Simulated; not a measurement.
# V_Si (Si site 1) (0) in a 96-atom cell of SiC (P6_3mc)

Wanted: the geometry of V_Si (Si site 1) at charge 0 in SiC (P6_3mc), and the states that it brings. We take a cell of 96 host atoms with 1 Si taken out.

Method: plane-wave PAW DFT, r2SCAN; relaxation and single points of a defect supercell.

## (1) Set-up

The cell holds 95 atoms: 47 Si and 48 C. Cell: a = 10.661 Å, b = 10.661 Å, c = 10.076 Å, α = 90.0°, β = 90.0°, γ = 120.0°. It derives from SiC (space group P6_3mc). Nearest the centre at fractional (0.500, 0.500, 0.500): C67 at 1.88 Å, C45 at 1.88 Å, C91 at 1.88 Å, C87 at 1.89 Å, Si27 at 3.08 Å, Si50 at 3.08 Å, Si73 at 3.08 Å, Si74 at 3.08 Å.

The host's dielectric constants go in as inputs: (7.09, 7.09, 7.40) for the electrons alone, (10.40, 10.40, 11.11) with the ions, computed on the host (DFPT, PBEsol, on the r2SCAN cell), and a cell off the functional's own equilibrium shifts the ionic part.

The cell's shortest repeat is 10.1 Å.

Spin is on, and the cell's moment is fixed at 2 μB.

## (2) Relaxing the atoms, r2SCAN

Each atom starts 0.05 Å or so off its site in a random direction: a symmetric start keeps its symmetry, and would miss off-centre moves and Jahn–Teller distortions. Forces are taken at the zone centre alone. The moment is locked at 2 μB to get this spin state; other moments, where tried, are runs of their own.

q0_M2.relax_smeared/input.yaml reads:

```yaml
crystal:
  lattice:
    - [4.61640126, 2.66528051, 0.0]
    - [-4.61640126, 2.66528051, 0.0]
    - [0.0, 0.0, 10.07645233]
  atoms:
    - { symbol: Si, position: [0.0, 0.0, 0.49984802] }
    - { symbol: Si, position: [0.33333333, 0.66666667, 0.49984802] }
    - { symbol: Si, position: [0.66666667, 0.33333333, 0.49984802] }
    - { symbol: Si, position: [0.0, 0.66666667, 0.24991346] }
    - { symbol: Si, position: [0.33333333, 0.33333333, 0.24991346] }
    - { symbol: Si, position: [0.66666667, 0.0, 0.24991346] }
    - { symbol: Si, position: [0.0, 0.33333333, 0.749914] }
    - { symbol: Si, position: [0.33333333, 0.0, 0.749914] }
    - { symbol: Si, position: [0.66666667, 0.66666667, 0.749914] }
    - { symbol: Si, position: [0.0, 0.0, 0.99984839] }
    - { symbol: Si, position: [0.33333333, 0.66666667, 0.99984839] }
    - { symbol: Si, position: [0.66666667, 0.33333333, 0.99984839] }
    - { symbol: C, position: [0.0, 0.0, 0.18727964] }
    - { symbol: C, position: [0.33333333, 0.66666667, 0.18727964] }
    - { symbol: C, position: [0.66666667, 0.33333333, 0.18727964] }
    - { symbol: C, position: [0.0, 0.0, 0.68728286] }
    - { symbol: C, position: [0.33333333, 0.66666667, 0.68728286] }
    - { symbol: C, position: [0.66666667, 0.33333333, 0.68728286] }
    - { symbol: C, position: [0.0, 0.66666667, 0.43794789] }
    - { symbol: C, position: [0.33333333, 0.33333333, 0.43794789] }
    - { symbol: C, position: [0.66666667, 0.0, 0.43794789] }
    - { symbol: C, position: [0.0, 0.33333333, 0.93794574] }
    - { symbol: C, position: [0.33333333, 0.0, 0.93794574] }
    - { symbol: C, position: [0.66666667, 0.66666667, 0.93794574] }
  supercell: [2, 2, 1]
  defects: [{ vacancy: 72 }]
basis:
  ecutwfc: 500
  xc_grid: 2
hamiltonian:
  xc: r2scan
kpoints:
  mp_grid: { grid: [1, 1, 1] }
magnetization:
  spin_polarized: true
  initial_magnetization: 2
  spin_locking: { lock_magnetization: hard }
scf:
  occupations: { method: fermi_dirac, width: 0.01 }
  max_iter: 80
output:
  forces: true
  charged_corrections: { epsilon: [7.09, 7.09, 7.4], static_epsilon: [10.4, 10.4, 11.11] }
relax:
  f_tol: 0.01
  max_steps: 80
  random_displacement: { amplitude: 0.05, seed: 534 }
checkpoint:
  write: "../q0_M2.relax_smeared.run"
  compress: false
  write_wavefunctions: true
  write_every: 100000
```

Launch:

```console
dft run input.yaml --threads 4 --pin off --max-ram 9420MiB --backend cpu --events-out ev --progress --plain --runs-dir out
```

Numbers of over 12 decimals in the logs are rounded to 6 here.

Log:

```text
[... repeated set-up lines and file paths are left out, and long positions are rounded to six places ...]
Warning: This run holds its total moment fixed (magnetization.spin_locking.lock_magnetization: hard) and mixes its density by anderson or broyden (scf.mixing.algorithm, typed or taken by auto). [...]
Engine: dft, aarch64-unknown-linux-gnu
Pseudopotentials: kind: paw
Pseudopotential: Si, paw, valence charge 4, recommended cutoff 500 eV (meta_gga), Si.paw
Pseudopotential: C, paw, valence charge 4, recommended cutoff 500 eV (meta_gga), C.paw
Functional definition: r2SCAN
  parameter k0 = 0.174
  parameter k1 = 0.065
  parameter a1 = 4.9479
  exchange = r2scan_x(k0 = k0, k1 = k1, a1 = a1)
  correlation = r2scan_c
Crystal: 95 atoms, lattice volume = 991.846 Å³
Basis set: ecut = 500 eV, 25243 PW (Γ), exchange–correlation on 160×160×150 points (8 copies of the dense FFT grid, shifted against one another)
Bands: 286, of which v1, the nominal top of the filled ones, is band 190 counted from 1 (189 counted from 0)
Symmetry: 1 space group operations
k-points: 1
Non-local potential: Si, projectors of the file, l = 0: 2, l = 1: 2, l = 2: 2
Non-local potential: C, projectors of the file, l = 0: 2, l = 1: 2, l = 2: 1
PAW form: soft (Blöchl's): semilocal exchange-correlation on the pseudo side does not see the compensation charge
PAW frozen core: Si, regenerated for the run's functional (the file was generated under x = pbe(κ = 0.804, μ = 0.219515), c = pbe(β = 0.066725))
PAW frozen core: C, regenerated for the run's functional (the file was generated under x = pbe(κ = 0.804, μ = 0.219515), c = pbe(β = 0.066725))
PAW one-centre angular grid: Si, 302 points (default); XC on 160 Gauss nodes
PAW one-centre angular grid: C, 302 points (default); XC on 239 of its mesh's 2573 points in the sphere
Initial density: superposition of atomic densities (chi_scale 0.1, normalization cell)
Starting moments: Σ|m| = 2 μB on 95 of 95 sites
Initial wavefunctions: pseudopotential atomic-orbital guess
Functional: x = r2scan, c = r2scan; τ floored in thin density (d = 2e-4 eV/Å³)
SCF iter   1: F=—  HF=-42192.964948 eV  |F-HF|=—  |Δ(HF+E_count)|=         —  Δρ=7.28e-2 (↑7.28e-2 ↓7.25e-2)  dr2=2.55e2  dr2_τ=6.94e0  dr2_m=4.62e-1  M=2.000 μB ∫|m|=2.026 μB  β_m=1.20  ethr=3.10e-3  ⟨swp⟩=6.0  Hψ=2610  notcnv=0  defer=88
preconditioner: auto → Resta (q_TF=auto, 2.325 Å⁻¹)  ε∞=3.9  [insulator: Δε(μ)=0.109 eV  Ē_g=13.525 eV  σ=0.010 eV  W_gap=0.99  n_scr=210 (ndim 8)  ℏωp=23.0 eV  f_vac=0.000  D(μ)=0.83/eV (n_scr^D=0)  ε∞_Penn≈3.9]
spin=Collinear: Resta preconditioning applied to the charge; magnetization (m = ρ↑ − ρ↓) channel mixes plain (no charge-response kernel on spin).
SCF iter   2: F=—  HF=-42146.715922 eV  |F-HF|=—  |Δ(HF+E_count)|=    4.62e1  Δρ=4.22e-2 (↑4.21e-2 ↓4.22e-2)  dr2=8.39e1  dr2_τ=5.86e-1  dr2_m=5.74e-2  M=2.000 μB ∫|m|=2.759 μB  β_m=1.20  ethr=3.10e-3  ⟨swp⟩=3.0  Hψ=1064  notcnv=0  defer=176  κ⁻¹=1.0e0(r=1)
SCF iter   3: F=—  HF=-42131.487027 eV  |F-HF|=—  |Δ(HF+E_count)|=    1.52e1  Δρ=1.63e-2 (↑1.63e-2 ↓1.62e-2)  dr2=8.09e0  dr2_τ=4.72e-2  dr2_m=1.80e-2  M=2.000 μB ∫|m|=3.678 μB  β_m=1.20  ethr=3.10e-3  ⟨swp⟩=3.0  Hψ=932  notcnv=0  defer=176  κ⁻¹=8.6e-2(r=2)
SCF iter   4: F=—  HF=-42132.158745 eV  |F-HF|=—  |Δ(HF+E_count)|=   6.72e-1  Δρ=1.05e-2 (↑1.05e-2 ↓1.05e-2)  dr2=2.51e0  dr2_τ=1.43e-2  dr2_m=2.07e-3  M=2.000 μB ∫|m|=3.715 μB  β_m=1.20  ethr=2.13e-3  ⟨swp⟩=3.0  Hψ=899  notcnv=0  defer=176  κ⁻¹=4.0e-3(r=3)
SCF iter   5: F=—  HF=-42132.571814 eV  |F-HF|=—  |Δ(HF+E_count)|=   4.13e-1  Δρ=1.79e-3 (↑1.79e-3 ↓1.75e-3)  dr2=8.39e-2  dr2_τ=9.34e-4  dr2_m=4.13e-3  M=2.000 μB ∫|m|=3.659 μB  β_m=1.20  ethr=6.61e-4  ⟨swp⟩=2.0  Hψ=699  notcnv=0  defer=176  κ⁻¹=5.1e-4(r=4)
SCF iter   6: F=—  HF=-42132.604084 eV  |F-HF|=—  |Δ(HF+E_count)|=   3.23e-2  Δρ=8.31e-4 (↑8.31e-4 ↓8.12e-4)  dr2=1.70e-2  dr2_τ=1.75e-4  dr2_m=2.75e-4  M=2.000 μB ∫|m|=3.615 μB  β_m=1.20  ethr=2.21e-5  ⟨swp⟩=2.5  Hψ=763  notcnv=0  defer=176  κ⁻¹=1.1e-4(r=5)
SCF iter   7: F=—  HF=-42132.604741 eV  |F-HF|=—  |Δ(HF+E_count)|=   6.56e-4  Δρ=4.89e-4 (↑4.71e-4 ↓4.89e-4)  dr2=4.97e-3  dr2_τ=4.47e-5  dr2_m=4.17e-5  M=2.000 μB ∫|m|=3.620 μB  β_m=1.20  ethr=4.47e-6  ⟨swp⟩=2.5  Hψ=746  notcnv=0  defer=176  κ⁻¹=1.7e-5(r=6)
SCF iter   8: F=—  HF=-42132.605682 eV  |F-HF|=—  |Δ(HF+E_count)|=   9.41e-4  Δρ=1.87e-4 (↑1.84e-4 ↓1.87e-4)  dr2=7.50e-4  dr2_τ=7.29e-6  dr2_m=2.63e-5  M=2.000 μB ∫|m|=3.620 μB  β_m=1.20  ethr=1.31e-6  ⟨swp⟩=2.0  Hψ=755  notcnv=0  defer=176  κ⁻¹=3.1e-6(r=7)
SCF iter   9: F=—  HF=-42132.606446 eV  |F-HF|=—  |Δ(HF+E_count)|=   7.64e-4  Δρ=7.19e-5 (↑6.78e-5 ↓7.19e-5)  dr2=1.44e-4  dr2_τ=1.15e-6  dr2_m=2.65e-6  M=2.000 μB ∫|m|=3.614 μB  β_m=1.20  ethr=1.97e-7  ⟨swp⟩=2.0  Hψ=920  notcnv=0  defer=176  κ⁻¹=1.1e-6(r=8)
SCF iter  10: F=—  HF=-42132.606497 eV  |F-HF|=—  |Δ(HF+E_count)|=   5.13e-5  Δρ=2.33e-5 (↑2.33e-5 ↓2.27e-5)  dr2=1.36e-5  dr2_τ=1.26e-7  dr2_m=5.63e-7  M=2.000 μB ∫|m|=3.610 μB  β_m=1.20  ethr=3.78e-8  ⟨swp⟩=2.0  Hψ=748  notcnv=0  defer=176  κ⁻¹=2.2e-7(r=8)
SCF iter  11: F=—  HF=-42132.606489 eV  |F-HF|=—  |Δ(HF+E_count)|=   7.43e-6  Δρ=1.36e-5 (↑1.32e-5 ↓1.36e-5)  dr2=4.73e-6  dr2_τ=3.28e-8  dr2_m=4.88e-8  M=2.000 μB ∫|m|=3.610 μB  β_m=1.20  ethr=6.58e-10  ⟨swp⟩=4.0  Hψ=1585  notcnv=0  κ⁻¹=5.2e-7(r=8)
SCF iter  12: F=-42132.606486 eV  HF=-42132.606485 eV  |F-HF|=2.04e-7  |Δ(HF+E_count)|=   3.98e-6  Δρ=4.99e-6 (↑4.87e-6 ↓4.99e-6)  dr2=5.91e-7  dr2_τ=6.34e-9  dr2_m=2.14e-8  M=2.000 μB ∫|m|=3.610 μB  ethr=6.58e-10  ⟨swp⟩=3.5  Hψ=1341  notcnv=0
SCF 1 converged in 12 iterations: F = -42132.606486 eV  dr2 = 5.91e-7
  greatest PAW one-centre occupation: 0.700 electrons in one spin orbital (limit 2), on the C atom at site 44 (counted from 0), in its partial waves of l = 0
relax step   1: F+E_penalty+E_count = -42132.60648562 eV  Δ(F+E_penalty+E_count) = +0.000e0 eV  max|allowed force component| = 2.096e0 eV/Å  Δτ_max = 0.0000 Å  (12 SCF iters, dr2 threshold 2.50e-6 eV, accepted)
[... the SCF cycles and remarks between the steps are left out from here to the last step ...]
relax step   2: F+E_penalty+E_count = -42135.62121439 eV  Δ(F+E_penalty+E_count) = -3.015e0 eV  max|allowed force component| = 1.405e0 eV/Å  Δτ_max = 0.1856 Å  (8 SCF iters, dr2 threshold 1.00e-4 eV, accepted)
relax step   3: F+E_penalty+E_count = -42136.54019199 eV  Δ(F+E_penalty+E_count) = -9.190e-1 eV  max|allowed force component| = 1.689e-1 eV/Å  Δτ_max = 0.0757 Å  (8 SCF iters, dr2 threshold 1.00e-4 eV, accepted)
relax step   4: F+E_penalty+E_count = -42136.53820242 eV  Δ(F+E_penalty+E_count) = +1.990e-3 eV  max|allowed force component| = 2.246e-1 eV/Å  Δτ_max = 0.0374 Å  (8 SCF iters, dr2 threshold 1.78e-6 eV, rejected (line search))
SCF iter   1: F=—  HF=-42136.546886 eV  |F-HF|=—  |Δ(HF+E_count)|=         —  Δρ=6.48e-4 (↑5.24e-4 ↓6.48e-4)  dr2=1.08e-2  dr2_τ=2.08e-3  dr2_m=8.22e-4  M=2.000 μB ∫|m|=3.860 μB  β_m=1.20  ethr=2.80e-5  ⟨swp⟩=5.5  Hψ=1564  notcnv=0  defer=176
SCF iter   2: F=—  HF=-42136.549449 eV  |F-HF|=—  |Δ(HF+E_count)|=   2.56e-3  Δρ=3.57e-4 (↑3.57e-4 ↓3.25e-4)  dr2=4.84e-3  dr2_τ=8.53e-6  dr2_m=1.88e-5  M=2.000 μB ∫|m|=3.860 μB  β_m=1.20  ethr=2.84e-6  ⟨swp⟩=2.5  Hψ=1041  notcnv=0  defer=176  κ⁻¹=1.0e0(r=1)
SCF iter   3: F=—  HF=-42136.548529 eV  |F-HF|=—  |Δ(HF+E_count)|=   9.21e-4  Δρ=1.83e-4 (↑1.78e-4 ↓1.83e-4)  dr2=1.27e-3  dr2_τ=3.23e-6  dr2_m=3.93e-6  M=2.000 μB ∫|m|=3.858 μB  β_m=1.20  ethr=1.27e-6  ⟨swp⟩=2.5  Hψ=694  notcnv=0  defer=176  κ⁻¹=1.8e-1(r=2)
SCF iter   4: F=—  HF=-42136.548342 eV  |F-HF|=—  |Δ(HF+E_count)|=   1.86e-4  Δρ=5.75e-5 (↑5.75e-5 ↓5.15e-5)  dr2=8.90e-5  dr2_τ=5.09e-7  dr2_m=2.10e-6  M=2.000 μB ∫|m|=3.856 μB  β_m=1.20  ethr=3.33e-7  ⟨swp⟩=2.0  Hψ=693  notcnv=0  defer=176  κ⁻¹=8.0e-3(r=3)
SCF iter   5: F=—  HF=-42136.548734 eV  |F-HF|=—  |Δ(HF+E_count)|=   3.92e-4  Δρ=3.07e-5 (↑2.88e-5 ↓3.07e-5)  dr2=2.59e-5  dr2_τ=1.39e-7  dr2_m=3.00e-7  M=2.000 μB ∫|m|=3.856 μB  β_m=1.20  ethr=2.34e-8  ⟨swp⟩=2.0  Hψ=738  notcnv=0  defer=176  κ⁻¹=2.9e-3(r=4)
SCF iter   6: F=—  HF=-42136.548741 eV  |F-HF|=—  |Δ(HF+E_count)|=   6.54e-6  Δρ=1.56e-5 (↑1.18e-5 ↓1.56e-5)  dr2=4.65e-6  dr2_τ=2.71e-8  dr2_m=1.99e-7  M=2.000 μB ∫|m|=3.856 μB  β_m=1.20  ethr=6.81e-9  ⟨swp⟩=2.0  Hψ=695  notcnv=0  defer=176  κ⁻¹=4.5e-4(r=5)
SCF iter   7: F=—  HF=-42136.548743 eV  |F-HF|=—  |Δ(HF+E_count)|=   2.23e-6  Δρ=6.04e-6 (↑6.04e-6 ↓6.04e-6)  dr2=1.09e-6  dr2_τ=6.51e-9  dr2_m=9.74e-9  M=2.000 μB ∫|m|=3.856 μB  β_m=1.20  ethr=1.22e-9  ⟨swp⟩=2.0  Hψ=766  notcnv=0  defer=176  κ⁻¹=9.9e-5(r=6)
SCF iter   8: F=—  HF=-42136.548743 eV  |F-HF|=—  |Δ(HF+E_count)|=   3.88e-7  Δρ=2.04e-6 (↑2.04e-6 ↓1.82e-6)  dr2=1.06e-7  dr2_τ=9.24e-10  dr2_m=2.72e-9  M=2.000 μB ∫|m|=3.856 μB  β_m=1.20  ethr=2.87e-10  ⟨swp⟩=2.0  Hψ=749  notcnv=0  defer=176  κ⁻¹=2.0e-5(r=7)
SCF iter   9: F=-42136.548744 eV  HF=-42136.548744 eV  |F-HF|=1.46e-8  |Δ(HF+E_count)|=   6.13e-8  Δρ=1.07e-6 (↑1.04e-6 ↓1.07e-6)  dr2=3.33e-8  dr2_τ=2.58e-10  dr2_m=1.72e-10  M=2.000 μB ∫|m|=3.856 μB  ethr=2.63e-11  ⟨swp⟩=3.0  Hψ=1331  notcnv=0
SCF 5 converged in 9 iterations: F = -42136.548744 eV  dr2 = 3.33e-8
relax step   5: F+E_penalty+E_count = -42136.54874353 eV  Δ(F+E_penalty+E_count) = -8.552e-3 eV  max|allowed force component| = 4.644e-3 eV/Å  Δτ_max = 0.0173 Å  (9 SCF iters, accepted)
NSCF: frozen V_eff on 1 k-points
the band table was solved once a step of the walk had ended and its energy, with any forces and stress, was formed, with the checks that follow a solve (2747 applications of the Hamiltonian). They found nothing against the state; [...]
iter 1 solved again at ethr=8.79e-12 eV; its pass at ethr=3.10e-3 eV (dr2=3.34e-8 eV) is discarded
SCF iter   1: F=—  HF=-42136.548744 eV  |F-HF|=—  |Δ(HF+E_count)|=         —  Δρ=1.07e-6 (↑1.04e-6 ↓1.07e-6)  dr2=3.34e-8  dr2_τ=2.57e-10  dr2_m=1.72e-10  M=2.000 μB ∫|m|=3.856 μB  β_m=1.20  ethr=8.79e-12  ⟨swp⟩=1.0  Hψ=1588  notcnv=0
SCF iter   2: F=-42136.548744 eV  HF=-42136.548744 eV  |F-HF|=1.02e-8  |Δ(HF+E_count)|=   8.80e-9  Δρ=7.87e-7 (↑7.85e-7 ↓7.87e-7)  dr2=1.85e-8  dr2_τ=1.21e-10  dr2_m=1.54e-11  M=2.000 μB ∫|m|=3.856 μB  ethr=8.78e-12  ⟨swp⟩=2.0  Hψ=960  notcnv=0
SCF 6 converged in 2 iterations: F = -42136.548744 eV  dr2 = 1.85e-8
NSCF: frozen V_eff on 1 k-points
the band table was solved once a step of the walk had ended and its energy, with any forces and stress, was formed, with the checks that follow a solve (1861 applications of the Hamiltonian). They found nothing against the state; [...]
SCF converged after 2 iterations
Stability not checked: this state was not tested for a lower state beside it, because the mixer in use, unlike msr1, does not test its closes by its own steps (another_mixer; see scf.mixing.algorithm and scf.lower_state_search)
Magnetization: 2.0000 μB (191.0000 up, 189.0000 down)
Absolute magnetization: 3.8647 μB (∫|ρ↑−ρ↓|, with the PAW one-centre terms)
Spin contamination: 0.6469 ħ² per cell (⟨S²⟩ above its minimum at these occupations)
Per-site moments (μB) at R_I (Å): [(0.00115993, 0.776693), (-0.00225052, 0.761206), (-0.00224932, 0.761277), [... 92 left out ...]
Free energy (F): -42136.548744 eV
Harris-Foulkes:  -42136.548744 eV  (|F-HF|=1.02e-8)
Internal energy: -42136.548744 eV  (E = F + TS)
E sigma→0 (E₀):  -42136.548744 eV
Fermi energy:    9.720697 (↑ 9.916253, ↓ 9.658046) eV
--- Per-component energies (eV) ---
  E_band       = 1135.923490
  E_kinetic    = 6483.099277
  E_local      = -5246.195808  (includes V_loc(G=0)·N_el)
  E_nonlocal   = 2396.967724
  E_hartree    = 1655.730211
  E_xc         = -4809.144105
  E_vxc        = -5637.473827  (∫ρ·V_xc dr)
  E_paw        = -29254.887610  (= ΣΔE_a)
  E_vpaw       = -436.773802  (= ΣTr[D̂ρ^β])
  E_aug_tail   = 0.000388  (compensation charges beyond the density's cutoff)
  E_vtau       = 264.840150  (kinetic-family band-sum trace: ∫τ·v_τ [+ j·A + Jᵃ·Aᵃ] dr)
  E_ewald      = -13357.337331
  E_core_change = -4.781489  (= ΣΔE_core)
  E_smearing   = -0.000000  (= −TS)
  E_closure    = 0.000000  (closes the sum)
  Σ components = -42136.548744   (vs F -42136.548744, Δ=0.00e0)
--- Forces (eV/Å), atoms counted from 1 ---
  atom   1  Si     0.00167088    -0.00007869    -0.00125503
  atom   2  Si    -0.00037406    -0.00036104    -0.00018187
  atom   3  Si    -0.00216813     0.00238284     0.00062651
  [... 23 atoms left out ...]
  atom  27  Si     0.00172230    -0.00218831    -0.00092603
  [... 17 atoms left out ...]
  atom  45  C     -0.00042833    -0.00001742    -0.00053783
  [... 4 atoms left out ...]
  atom  50  Si     0.00006922    -0.00270525    -0.00421391
  [... 16 atoms left out ...]
  atom  67  C      0.00305026    -0.00290549     0.00000566
  [... 5 atoms left out ...]
  atom  73  Si     0.00189946     0.00057111    -0.00319834
  atom  74  Si    -0.00062778     0.00074412     0.00163912
  [... 12 atoms left out ...]
  atom  87  C      0.00111209     0.00154168    -0.00062615
  [... 3 atoms left out ...]
  atom  91  C     -0.00000025    -0.00049292     0.00015965
  [... 4 atoms left out ...]
  max |Σ_I F_I| component: 5.58e-3 eV/Å
--- Band table (eV) ---
  k-point 0 ↑: bands = ["-7.0296", "-5.8384", "-5.8020", "-5.6244", [... 278 left out ...] "17.9699", "17.9737", "18.0152", "18.0750"]
  k-point 0 ↓: bands = ["-7.0084", "-5.8153", "-5.7741", "-5.6140", [... 278 left out ...] "17.9736", "17.9764", "18.0183", "18.0955"]
--- Relaxed structure (5 steps of the walk, 4 accepted, 0 SCFs on fresh bases) ---
  F+E_penalty+E_count = -42136.54874353 eV   max|allowed force component| = 4.644e-3 eV/Å
  atoms:
    - { symbol: Si, position: [-0.001168, -0.001145, 0.500191] }
    - { symbol: Si, position: [0.166447, 0.331400, 0.501158] }
    - { symbol: Si, position: [0.331394, 0.166446, 0.501150] }
    [... 23 atoms left out ...]
    - { symbol: Si, position: [0.333725, 0.668227, 0.501147] }
    [... 17 atoms left out ...]
    - { symbol: C, position: [0.315104, 0.500558, 0.431026] }
    [... 4 atoms left out ...]
    - { symbol: Si, position: [0.668212, 0.333754, 0.501158] }
    [... 16 atoms left out ...]
    - { symbol: C, position: [0.500552, 0.315156, 0.431027] }
    [... 5 atoms left out ...]
    - { symbol: Si, position: [0.664190, 0.833401, 0.501936] }
    - { symbol: Si, position: [0.833395, 0.664207, 0.501914] }
    [... 12 atoms left out ...]
    - { symbol: C, position: [0.500778, 0.500790, 0.707760] }
    [... 3 atoms left out ...]
    - { symbol: C, position: [0.682459, 0.682471, 0.432812] }
    [... 4 atoms left out ...]
```

Wall time 2.8 min (4 threads of Arm Neoverse V1, shared host); peak memory 2.6 GiB.

Relaxation path:

```
step  energy less that of the first step (eV)  largest force component (eV/Å)
   1                                   0.0000                          2.0962
   2                                  -3.0147                          1.4052
   3                                  -3.9337                          0.1689
   4                                  -3.9317                          0.2246
   5                                  -3.9423                          0.0046
```

Relaxation step 4 was tried and not accepted.

The atoms that moved most (Å, from the sites as typed, ahead of the random displacement, the mean shift of all atoms taken out):

| atom | dx | dy | dz | length |
| --- | --- | --- | --- | --- |
| C45 | -0.173 | -0.092 | -0.071 | 0.208 |
| C67 | 0.173 | -0.091 | -0.071 | 0.208 |
| C87 | 0.000 | 0.011 | 0.205 | 0.206 |
| C91 | 0.000 | 0.171 | -0.053 | 0.179 |
| Si73 | -0.023 | -0.010 | 0.020 | 0.032 |
| Si74 | 0.023 | -0.010 | 0.020 | 0.032 |
| Si2 | 0.016 | -0.009 | 0.012 | 0.022 |
| Si3 | -0.016 | -0.009 | 0.012 | 0.022 |

The largest force component ends at 0.0046 eV/Å, within the tolerance of 0.01 eV/Å. The energy fell by 3.94 eV, counted from the randomly displaced start.

Neighbours of the ideal centre at the end:

```
atom  distance (Å)
 C91         2.059
 C67         2.092
 C45         2.092
 C87         2.095
Si74         3.078
Si73         3.078
 Si2         3.080
 Si3         3.080
 Si9         3.088
Si76         3.088
Si50         3.088
Si27         3.088
Si78         3.095
Si79         3.095
Si30         3.101
Si52         3.101
```

(Continued in part 2 of 2.)

[Logs are printed without paths, hosts, clocks, repeated set-up lines and the standing remarks that a program may print on its own settings, such as how far it seeks lower states.]

[Hosts, paths, dates, database ids (printed as entryN), source tags and the programs' standing remarks are cut or masked in the printed files.]

[A defect's name tells the site on which it was built; relaxed atoms can leave that site.]

[For some hosts the program warned that the k-mesh of the response run may be too coarse for force constants and the static dielectric constant; such warnings are not shown here.]
